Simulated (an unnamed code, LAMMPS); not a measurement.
# Glassy 69SiO2-19Al2O3-6SrO-6Li2O (mol %) (106 atoms) in motion

How do the atoms of glassy 69SiO2-19Al2O3-6SrO-6Li2O (mol %) (106 atoms) move, and what local order do they keep?

Program: the unnamed code. Level of theory: Kohn-Sham DFT, revPBE, PAW (set soft_2), plane waves. Results are calculated unless marked as measured.

## (1) The starting structure

The cell holds 106 atoms: 22 Si, 12 Al, 2 Sr, 4 Li and 66 O. Its edges and angles: a = 10.840 Å, b = 10.840 Å, c = 10.840 Å, α = 90.0°, β = 90.0°, γ = 90.0°. 106 atoms (22 Si, 12 Al, 2 Sr, 4 Li, 66 O) placed at random at 2.87 g/cm³, melted at 4000 K for 10 ps at fixed volume with the Morse and Coulomb pair potential with partial charges (Pedone, Malavasi, Menziani, Cormack and Segre, J. Phys. Chem. B 110, 11780 (2006)). Quenched from 4000 K to 300 K at 50 K/ps and fixed volume, held 5 ps.

Limits known from the start: The quench rate of 50 K/ps far exceeds what a furnace or splat quench reaches, so expect more defects and frozen-in strain than in a real sample. The starting topology of bonds comes from the classical model, and needn't be the one that DFT or experiment would give. Only the Γ point is sampled, in a cell whose shortest periodic width is 11 Å.

## (2) Making the structure

A classical potential supplies the starting structure, since it reaches far longer times than DFT.

This step: classical MD, Morse and Coulomb pair potential with partial charges (Pedone, Malavasi, Menziani, Cormack and Segre, J. Phys. Chem. B 110, 11780 (2006)) (LAMMPS 22 Jul 2025 - Update 4).

The input, in.lmp:

```
# melt-quench of Si22Al12Sr2Li4O66
units metal
atom_style charge
boundary p p p
region box block 0 10.8397 0 10.8397 0 10.8397
create_box 5 box
mass 1 28.0850   # Si
mass 2 26.9815   # Al
mass 3 87.6200   # Sr
mass 4 6.9400   # Li
mass 5 15.9990   # O
create_atoms 1 random 22 341389 NULL overlap 1.5 maxtry 2000
create_atoms 2 random 12 341396 NULL overlap 1.5 maxtry 2000
create_atoms 3 random 2 341403 NULL overlap 1.5 maxtry 2000
create_atoms 4 random 4 341410 NULL overlap 1.5 maxtry 2000
create_atoms 5 random 66 341417 NULL overlap 1.5 maxtry 2000
pair_style hybrid/overlay pedone 5.5 coul/long 8.0
pair_coeff * * coul/long
pair_coeff 1 5 pedone 0.340554 2.006700 2.100000 1   # Si-O
pair_coeff 2 5 pedone 0.361581 1.900442 2.164818 0.9   # Al-O
pair_coeff 3 5 pedone 0.019623 1.886000 3.328330 3   # Sr-O
pair_coeff 4 5 pedone 0.001114 3.429506 2.681360 1   # Li-O
pair_coeff 5 5 pedone 0.042395 1.379316 3.618701 22   # O-O
set type 1 charge 2.4
set type 2 charge 1.8
set type 3 charge 1.2
set type 4 charge 0.6
set type 5 charge -1.2
kspace_style pppm 1.0e-4
neigh_modify delay 0 every 1 check yes
thermo_style custom step time temp pe press density
thermo_modify norm yes
timestep 0.002
thermo 100
# [... 15 lines left out ...]
fix md all nvt temp 4000 300 0.2
run 37000 post no
unfix md
thermo 1250
fix md all nvt temp 300 300 0.2
run 2500 post no
unfix md
write_dump all custom glass.dump id type xs ys zs modify sort id
```

Started as:

```
lmp -in in.lmp -log none -nocite
```

Numbers of over 12 decimals in the logs are rounded to 6 here.

Output:

```text
LAMMPS (22 Jul 2025 - Update 4)
Created orthogonal box = (0 0 0) to (10.8397 10.8397 10.8397)
Created 22 atoms
Created 12 atoms
Created 2 atoms
Created 4 atoms
Created 66 atoms
PPPM initialization ...
  G vector (1/distance) = 0.38294466
  grid = 12 12 12
  estimated relative force accuracy = 6.0529906e-05
   Step          Time           Temp          PotEng         Press         Density
         0   0              0             -3.0712789      706446.5       2.8690283
        87   0.174          0             -15.255137      16811.591      2.8690283
Minimization stats:
  Stopping criterion = energy tolerance
  Energy initial, next-to-last, final =
     -3.07127888443561  -15.2536828238515  -15.2551373566599
  Force two-norm initial, final = 315.33707 2.7418419
  Iterations, force evaluations = 87 112
   Step          Time           Temp          PotEng         Press         Density
         0   0              4000          -15.255137      62339.871      2.8690283
       500   1              1791.6936     -15.045534      14743.367      2.8690283
      1000   2              1871.3512     -15.083961      44634.446      2.8690283
   Step          Time           Temp          PotEng         Press         Density
      1000   2              1871.3512     -15.083961      44634.446      2.8690283
      1666   3.332          4326.869      -14.625801      48080.077      2.8690283
      2499   4.998          4195.8686     -14.693044      58975.478      2.8690283
      3332   6.664          3415.5159     -14.7275        61221.144      2.8690283
      4165   8.33           4086.8045     -14.748815      16246.699      2.8690283
      4998   9.996          4030.9571     -14.640352      39810.572      2.8690283
      5831   11.662         3961.2202     -14.64527       42830.53       2.8690283
[... 1 line left out ...]
   Step          Time           Temp          PotEng         Press         Density
[... 12 lines left out ...]
   Step          Time           Temp          PotEng         Press         Density
     43000   86             290.22326     -15.345943      5306.9653      2.8690283
     43750   87.5           315.39801     -15.351022     -8278.0474      2.8690283
     45000   90             311.7409      -15.353635     -8828.3748      2.8690283
     45500   91             294.37994     -15.344146     -639.8143       2.8690283
```

## (3) Dynamics at 600 K

A Nosé–Hoover thermostat steers the temperature while disturbing the dynamics little. The time step is 1.0 fs.

The input, input.yaml:

```yaml
crystal:
  lattice:
    - [10.8397, 0.0, 0.0]
    - [0.0, 10.8397, 0.0]
    - [0.0, 0.0, 10.8397]
  atoms:
    - { symbol: Si, position: [0.90312, 0.94763, 0.67871] }
    - { symbol: Si, position: [0.61895, 0.7652, 0.51069] }
    - { symbol: Si, position: [0.73772, 0.16161, 0.58421] }
    - { symbol: Si, position: [0.77252, 0.44773, 0.63253] }
    - { symbol: Si, position: [0.00156, 0.82511, 0.05768] }
    - { symbol: Si, position: [0.94204, 0.38662, 0.29629] }
    - { symbol: Si, position: [0.41325, 0.26684, 0.93473] }
    - { symbol: Si, position: [0.21236, 0.76637, 0.86394] }
    - { symbol: Si, position: [0.77793, 0.01047, 0.03002] }
    - { symbol: Si, position: [0.47165, 0.41428, 0.61296] }
    - { symbol: Si, position: [0.48389, 0.72582, 0.94276] }
    - { symbol: Si, position: [0.2805, 0.56957, 0.14302] }
    - { symbol: Si, position: [0.05454, 0.43082, 0.03017] }
    - { symbol: Si, position: [0.39456, 0.90052, 0.59455] }
    - { symbol: Si, position: [0.62741, 0.79921, 0.17641] }
    - { symbol: Si, position: [0.11639, 0.41599, 0.52812] }
    - { symbol: Si, position: [0.26474, 0.62528, 0.63363] }
    - { symbol: Si, position: [0.60042, 0.49849, 0.37815] }
    - { symbol: Si, position: [0.8027, 0.54056, 0.91542] }
    - { symbol: Si, position: [0.75142, 0.16451, 0.30723] }
    - { symbol: Si, position: [0.24228, 0.0936, 0.0874] }
    - { symbol: Si, position: [0.87039, 0.66036, 0.24852] }
    - { symbol: Al, position: [0.37187, 0.1375, 0.67085] }
    - { symbol: Al, position: [0.86044, 0.9488, 0.43122] }
    - { symbol: Al, position: [0.5721, 0.03654, 0.81429] }
    - { symbol: Al, position: [0.70745, 0.78132, 0.79071] }
    - { symbol: Al, position: [0.53482, 0.30856, 0.17801] }
    - { symbol: Al, position: [0.33862, 0.84716, 0.21788] }
    - { symbol: Al, position: [0.14297, 0.0263, 0.82414] }
    - { symbol: Al, position: [0.54447, 0.5159, 0.04536] }
    - { symbol: Al, position: [0.11301, 0.97527, 0.28282] }
    - { symbol: Al, position: [0.90972, 0.69407, 0.52966] }
    - { symbol: Al, position: [0.1792, 0.30744, 0.79783] }
    - { symbol: Al, position: [0.34264, 0.37595, 0.36351] }
    - { symbol: Sr, position: [0.47122, 0.05798, 0.36176] }
    - { symbol: Sr, position: [0.84327, 0.25655, 0.89034] }
    - { symbol: Li, position: [0.19901, 0.73086, 0.39665] }
    - { symbol: Li, position: [0.14538, 0.0241, 0.52571] }
    - { symbol: Li, position: [0.33826, 0.53075, 0.86302] }
    - { symbol: Li, position: [0.00551, 0.18071, 0.15826] }
    - { symbol: O, position: [0.93376, 0.48513, 0.96811] }
    - { symbol: O, position: [0.60986, 0.43344, 0.64433] }
    - { symbol: O, position: [0.84399, 0.56526, 0.58838] }
    - { symbol: O, position: [0.85918, 0.13492, 0.07948] }
    - { symbol: O, position: [0.40768, 0.26294, 0.268] }
    - { symbol: O, position: [0.01343, 0.40512, 0.4213] }
    - { symbol: O, position: [0.08966, 0.32731, 0.92572] }
    - { symbol: O, position: [0.65306, 0.1187, 0.68837] }
    - { symbol: O, position: [0.55167, 0.71481, 0.06921] }
    - { symbol: O, position: [0.67196, 0.17869, 0.44898] }
    - { symbol: O, position: [0.8335, 0.04713, 0.56924] }
    - { symbol: O, position: [0.15878, 0.57412, 0.5399] }
    - { symbol: O, position: [0.68726, 0.91435, 0.11079] }
    - { symbol: O, position: [0.2442, 0.88638, 0.33546] }
    - { symbol: O, position: [0.16303, 0.10943, 0.2092] }
    - { symbol: O, position: [0.79676, 0.46126, 0.78431] }
    - { symbol: O, position: [0.32752, 0.76375, 0.59481] }
    - { symbol: O, position: [0.50732, 0.59075, 0.87878] }
    - { symbol: O, position: [0.69, 0.06429, 0.92809] }
    - { symbol: O, position: [0.34491, 0.74807, 0.9305] }
    - { symbol: O, position: [0.50574, 0.83815, 0.2587] }
    - { symbol: O, position: [0.75576, 0.81345, 0.47992] }
    - { symbol: O, position: [0.5177, 0.87425, 0.50898] }
    - { symbol: O, position: [0.94968, 0.82446, 0.6039] }
    - { symbol: O, position: [0.3308, 0.35585, 0.85409] }
    - { symbol: O, position: [0.19768, 0.88886, 0.78372] }
    - { symbol: O, position: [0.70278, 0.50168, 0.0208] }
    - { symbol: O, position: [0.51606, 0.32877, 0.01753] }
    - { symbol: O, position: [0.3258, 0.02593, 0.55054] }
    - { symbol: O, position: [0.22912, 0.35642, 0.47441] }
    - { symbol: O, position: [0.16386, 0.52255, 0.06503] }
    - { symbol: O, position: [0.42682, 0.27736, 0.62188] }
    - { symbol: O, position: [0.80458, 0.29388, 0.61979] }
    - { symbol: O, position: [0.56858, 0.82797, 0.87242] }
    - { symbol: O, position: [0.72736, 0.71797, 0.24159] }
    - { symbol: O, position: [0.44935, 0.97121, 0.71295] }
    - { symbol: O, position: [0.37038, 0.52134, 0.64351] }
    - { symbol: O, position: [0.28616, 0.70667, 0.17331] }
    [... 22 atom lines left out ...]
    - { symbol: O, position: [0.89714, 0.91386, 0.00182] }
    - { symbol: O, position: [0.87211, 0.25314, 0.30363] }
    - { symbol: O, position: [0.93622, 0.70815, 0.12939] }
    - { symbol: O, position: [0.09334, 0.77837, 0.95611] }
    - { symbol: O, position: [0.20842, 0.65308, 0.7673] }
    - { symbol: O, position: [0.7901, 0.67606, 0.87744] }
kpoints:
  mp_grid: { grid: [1, 1, 1] }
hamiltonian:
  xc: revpbe
scf:
  occupations: { method: fermi_dirac, width: 0.025 }
output:
  forces: true
md:
  timestep: 1.0
  n_steps: 200
  ensemble: nvt_nose_hoover
  temperature: 600
  initial_velocities: maxwell_boltzmann
  seed: 5196
```

Started as:

```
dft run input.yaml --threads 4 --pin off --max-ram 8192MiB --backend cpu --events-out ev --progress --plain --runs-dir out
```

Output:

```text
Warning: md: disabling space-group detection — thermal motion breaks the input geometry's symmetry, so no spatial operation reduces the k-mesh or symmetrises the density; time reversal is kept, so that k and −k are solved as one point where they differ and the mesh holds both, and exact exchange and, on two spinor components, a DFT+U term hold to it where the run has them: [...]
Engine: dft, aarch64-unknown-linux-gnu
Pseudopotentials: kind: paw
Pseudopotential: Si, paw, valence charge 4, recommended cutoff 420 eV (normal), Si.paw
Pseudopotential: Al, paw, valence charge 3, recommended cutoff 420 eV (normal), Al.paw
Pseudopotential: Sr, paw, valence charge 10, recommended cutoff 420 eV (normal), Sr.paw
Pseudopotential: Li, paw, valence charge 3, recommended cutoff 420 eV (normal), Li.paw
Pseudopotential: O, paw, valence charge 6, recommended cutoff 420 eV (normal), O.paw
[... 5 lines on functional and potentials left out ...]
Crystal: 106 atoms, lattice volume = 1273.655 Å³
Basis set: ecut = 420 eV, 24885 PW (Γ), exchange–correlation on 150×150×150 points (8 copies of the dense FFT grid, shifted against one another)
Bands: 382, of which v1, the nominal top of the filled ones, is band 276 counted from 1 (275 counted from 0)
Symmetry: 1 space group operations
k-points: 1
[... 15 lines on functional and potentials left out ...]
Initial density: superposition of atomic densities (neutral atoms: chi_scale 0, normalization atom), corrected by the library's trained network
Initial wavefunctions: pseudopotential atomic-orbital guess
Functional: x = revpbe(κ = 1.245, μ = 0.219515), c = pbe(β = 0.066725)
SCF iter   1: F=—  HF=-66076.476884 eV  |F-HF|=—  |Δ(HF+E_count)|=         —  Δρ=3.97e-3  dr2=2.45e-1  ethr=1.77e-3  ⟨swp⟩=7.0  Hψ=1875  notcnv=0  defer=39
preconditioner: auto → Resta (q_TF=auto, 2.373 Å⁻¹)  ε∞=3.3  [insulator: Δε(μ)=3.412 eV  Ē_g=16.111 eV  σ=0.025 eV  W_gap=1.00  n_scr=256 (ndim 8)  ℏωp=24.2 eV  f_vac=0.085  D(μ)=0.00/eV (n_scr^D=0)  ε∞_Penn≈3.3]
SCF iter   2: F=—  HF=-66076.467650 eV  |F-HF|=—  |Δ(HF+E_count)|=   9.23e-3  Δρ=2.04e-3  dr2=4.63e-2  ethr=4.44e-5  ⟨swp⟩=2.0  Hψ=623  notcnv=0  defer=99
SCF iter   3: F=—  HF=-66076.470112 eV  |F-HF|=—  |Δ(HF+E_count)|=   2.46e-3  Δρ=8.11e-4  dr2=1.36e-2  ethr=8.39e-6  ⟨swp⟩=2.0  Hψ=484  notcnv=0  defer=99
SCF iter   4: F=—  HF=-66076.470956 eV  |F-HF|=—  |Δ(HF+E_count)|=   8.45e-4  Δρ=2.45e-4  dr2=8.11e-4  ethr=2.47e-6  ⟨swp⟩=2.0  Hψ=498  notcnv=0  defer=99
SCF iter   5: F=—  HF=-66076.471445 eV  |F-HF|=—  |Δ(HF+E_count)|=   4.89e-4  Δρ=1.79e-4  dr2=3.42e-4  ethr=1.47e-7  ⟨swp⟩=2.0  Hψ=538  notcnv=0  defer=99
SCF iter   6: F=—  HF=-66076.471450 eV  |F-HF|=—  |Δ(HF+E_count)|=   4.86e-6  Δρ=3.83e-5  dr2=2.07e-5  ethr=6.19e-8  ⟨swp⟩=2.0  Hψ=495  notcnv=0  defer=99
SCF iter   7: F=—  HF=-66076.469049 eV  |F-HF|=—  |Δ(HF+E_count)|=   2.40e-3  Δρ=1.93e-5  dr2=4.02e-6  ethr=3.75e-9  ⟨swp⟩=2.0  Hψ=658  notcnv=0  defer=99
SCF iter   8: F=—  HF=-66076.469055 eV  |F-HF|=—  |Δ(HF+E_count)|=   5.49e-6  Δρ=1.02e-5  dr2=1.13e-6  ethr=7.28e-10  ⟨swp⟩=2.0  Hψ=553  notcnv=0  defer=99
SCF iter   9: F=-66076.469056 eV  HF=-66076.469056 eV  |F-HF|=1.00e-7  |Δ(HF+E_count)|=   7.75e-7  Δρ=2.52e-6  dr2=8.13e-8  ethr=1.81e-11  ⟨swp⟩=3.0  Hψ=1470  notcnv=0
SCF 1 converged in 9 iterations: F = -66076.469056 eV  dr2 = 8.13e-8
[... from here on, the SCF cycles and remarks between the steps are left out, and one step in 2 is shown ...]
md step     0: t =     0.00 fs  T =   600.0 K  F+E_penalty+E_count = -66076.46905581 eV  E_kin = 8.143380 eV  conserved = -66068.32567588 eV  (9 SCF iters)
md step     1: t =     1.00 fs  T =   613.8 K  F+E_penalty+E_count = -66076.65692909 eV  E_kin = 8.331096 eV  conserved = -66068.32582876 eV  (9 SCF iters)
md step     3: t =     3.00 fs  T =   662.1 K  F+E_penalty+E_count = -66077.31529984 eV  E_kin = 8.986809 eV  conserved = -66068.32828539 eV  (9 SCF iters)
md step     5: t =     5.00 fs  T =   726.1 K  F+E_penalty+E_count = -66078.18960225 eV  E_kin = 9.855115 eV  conserved = -66068.33325683 eV  (4 SCF iters)
md step     7: t =     7.00 fs  T =   782.3 K  F+E_penalty+E_count = -66078.95984789 eV  E_kin = 10.617773 eV  conserved = -66068.33800737 eV  (4 SCF iters)
md step     9: t =     9.00 fs  T =   808.8 K  F+E_penalty+E_count = -66079.32542531 eV  E_kin = 10.976810 eV  conserved = -66068.33896253 eV  (3 SCF iters)
md step    11: t =    11.00 fs  T =   800.0 K  F+E_penalty+E_count = -66079.21220423 eV  E_kin = 10.858341 eV  conserved = -66068.33556699 eV  (4 SCF iters)
md step    13: t =    13.00 fs  T =   769.8 K  F+E_penalty+E_count = -66078.80755892 eV  E_kin = 10.447304 eV  conserved = -66068.33070915 eV  (4 SCF iters)
md step    15: t =    15.00 fs  T =   738.4 K  F+E_penalty+E_count = -66078.39274667 eV  E_kin = 10.022161 eV  conserved = -66068.32790370 eV  (3 SCF iters)
md step    17: t =    17.00 fs  T =   718.2 K  F+E_penalty+E_count = -66078.13283349 eV  E_kin = 9.747191 eV  conserved = -66068.32840045 eV  (4 SCF iters)
md step    19: t =    19.00 fs  T =   706.9 K  F+E_penalty+E_count = -66077.99838479 eV  E_kin = 9.594756 eV  conserved = -66068.33055143 eV  (4 SCF iters)
md step    21: t =    21.00 fs  T =   694.9 K  F+E_penalty+E_count = -66077.85372900 eV  E_kin = 9.431527 eV  conserved = -66068.33212602 eV  (4 SCF iters)
md step    23: t =    23.00 fs  T =   674.1 K  F+E_penalty+E_count = -66077.58972775 eV  E_kin = 9.149621 eV  conserved = -66068.33219945 eV  (5 SCF iters)
md step    25: t =    25.00 fs  T =   643.3 K  F+E_penalty+E_count = -66077.18836395 eV  E_kin = 8.731359 eV  conserved = -66068.33100750 eV  (3 SCF iters)
[...]
md step   193: t =   193.00 fs  T =   582.8 K  F+E_penalty+E_count = -66078.58092747 eV  E_kin = 7.910216 eV  conserved = -66068.33499930 eV  (4 SCF iters)
md step   195: t =   195.00 fs  T =   590.1 K  F+E_penalty+E_count = -66078.69052227 eV  E_kin = 8.009207 eV  conserved = -66068.33570195 eV  (3 SCF iters)
md step   197: t =   197.00 fs  T =   594.7 K  F+E_penalty+E_count = -66078.76195371 eV  E_kin = 8.070890 eV  conserved = -66068.33581977 eV  (4 SCF iters)
md step   199: t =   199.00 fs  T =   596.3 K  F+E_penalty+E_count = -66078.79325280 eV  E_kin = 8.093716 eV  conserved = -66068.33492053 eV  (3 SCF iters)
md step   200: t =   200.00 fs  T =   597.2 K  F+E_penalty+E_count = -66078.80921298 eV  E_kin = 8.105605 eV  conserved = -66068.33439959 eV  (9 SCF iters)
SCF converged after 9 iterations
Free energy (F): -66078.809213 eV
Harris-Foulkes:  -66078.809213 eV  (|F-HF|=1.64e-8)
Internal energy: -66078.809213 eV  (E = F + TS)
E sigma→0 (E₀):  -66078.809213 eV
Fermi energy:    6.652369 eV
--- Per-component energies (eV) ---
  E_band       = -1981.024687
  E_kinetic    = 13639.040934
  E_local      = -32277.981788  (includes V_loc(G=0)·N_el)
  E_nonlocal   = 4018.407615
  E_hartree    = 11653.736824
  E_xc         = -7035.786936
  E_vxc        = -8059.827946  (∫ρ·V_xc dr)
  E_paw        = -32989.122828  (= ΣΔE_a)
  E_vpaw       = -2608.303759  (= ΣTr[D̂ρ^β])
  E_aug_tail   = 0.165804  (compensation charges beyond the density's cutoff)
  E_ewald      = -23085.562040
  E_core_change = -1.706799  (= ΣΔE_core)
  E_smearing   = -0.000000  (= −TS)
  E_closure    = -0.000000  (closes the sum)
  Σ components = -66078.809213   (vs F -66078.809213, Δ=0.00e0)
--- Forces (eV/Å), atoms counted from 1 ---
  atom   1  Si     0.69523099     0.05509206     1.33272298
  atom   2  Si     1.78594153     1.51273286     1.59751813
  atom   3  Si    -1.57850411    -0.32361552     0.79111947
  atom   4  Si     0.90730147     1.23621435    -0.61054620
  atom   5  Si    -0.34902531    -1.35732977    -1.70118149
  atom   6  Si    -1.66098569    -0.64683912    -2.22750724
  atom   7  Si    -0.97435993     2.35971814     0.76918901
  atom   8  Si     1.30519356    -0.47128398    -0.80904482
  atom   9  Si     0.72389743     3.50656568    -1.24257223
  atom  10  Si    -1.51236668    -0.71171652     0.74847704
  atom  11  Si     0.69317766    -0.18204900    -0.75071327
  atom  12  Si    -1.06918696     2.55798792     0.26356150
  atom  13  Si    -1.85160638    -1.97429614     0.23988408
  atom  14  Si    -0.55664050     0.68300238     0.32554118
[...]
atom 105  O      0.45560738     2.60047989     0.49381499
  atom 106  O     -1.27892008    -1.13328233     0.23047416
  max |Σ_I F_I| component: 1.07e-4 eV/Å
--- MD trajectory: 200 steps, t = 0.0 → 200.0 fs ---
  final state: T = 597.2 K   F+E_penalty+E_count = -66078.80921298 eV   E_kin = 8.105605 eV
  conserved energy: peak-to-peak 1.410e-2 eV (1.330e-4 eV/atom) over 200.0 fs
```

The job ended after 24 min (4 threads of Arm Neoverse V2, shared host; peak memory 1.8 GiB).

In the SCF lines HF is the Harris–Foulkes energy and dr2 the Hartree energy of the density residual, in eV; the loop may stop once dr2 is under the threshold and the program's other checks hold. Hψ counts applications of the Hamiltonian.

The program notes that it switched symmetry off.

Rows from the run:

| time (fs) | T (K) | potential (meV/atom) | conserved (meV/atom) |
| --- | --- | --- | --- |
| 0.0 | 600 | 0.0 | 0.00 |
| 13.0 | 770 | -22.1 | -0.05 |
| 27.0 | 607 | -2.3 | -0.03 |
| 40.0 | 679 | -12.5 | -0.07 |
| 53.0 | 725 | -19.8 | -0.06 |
| 67.0 | 641 | -11.4 | -0.05 |
| 80.0 | 647 | -14.4 | -0.05 |
| 93.0 | 658 | -18.2 | -0.09 |
| 107.0 | 640 | -18.4 | -0.09 |
| 120.0 | 621 | -17.9 | -0.06 |
| 133.0 | 653 | -23.8 | -0.07 |
| 147.0 | 599 | -18.6 | -0.06 |
| 160.0 | 586 | -18.1 | -0.06 |
| 173.0 | 662 | -28.9 | -0.11 |
| 187.0 | 569 | -17.9 | -0.08 |
| 200.0 | 597 | -22.1 | -0.08 |

Mean square displacement from the first frame to the last: Si 0.031 Å², Al 0.056 Å², Sr 0.13 Å², Li 0.77 Å², O 0.075 Å².

[end of part 1 of 2]

[Logs are printed without paths, hosts, clocks, repeated set-up lines and the standing remarks that a program may print on its own settings, such as how far it seeks lower states.]

[Hosts, paths, dates, database ids (printed as entryN), source tags and the programs' standing remarks are cut or masked in the printed files.]
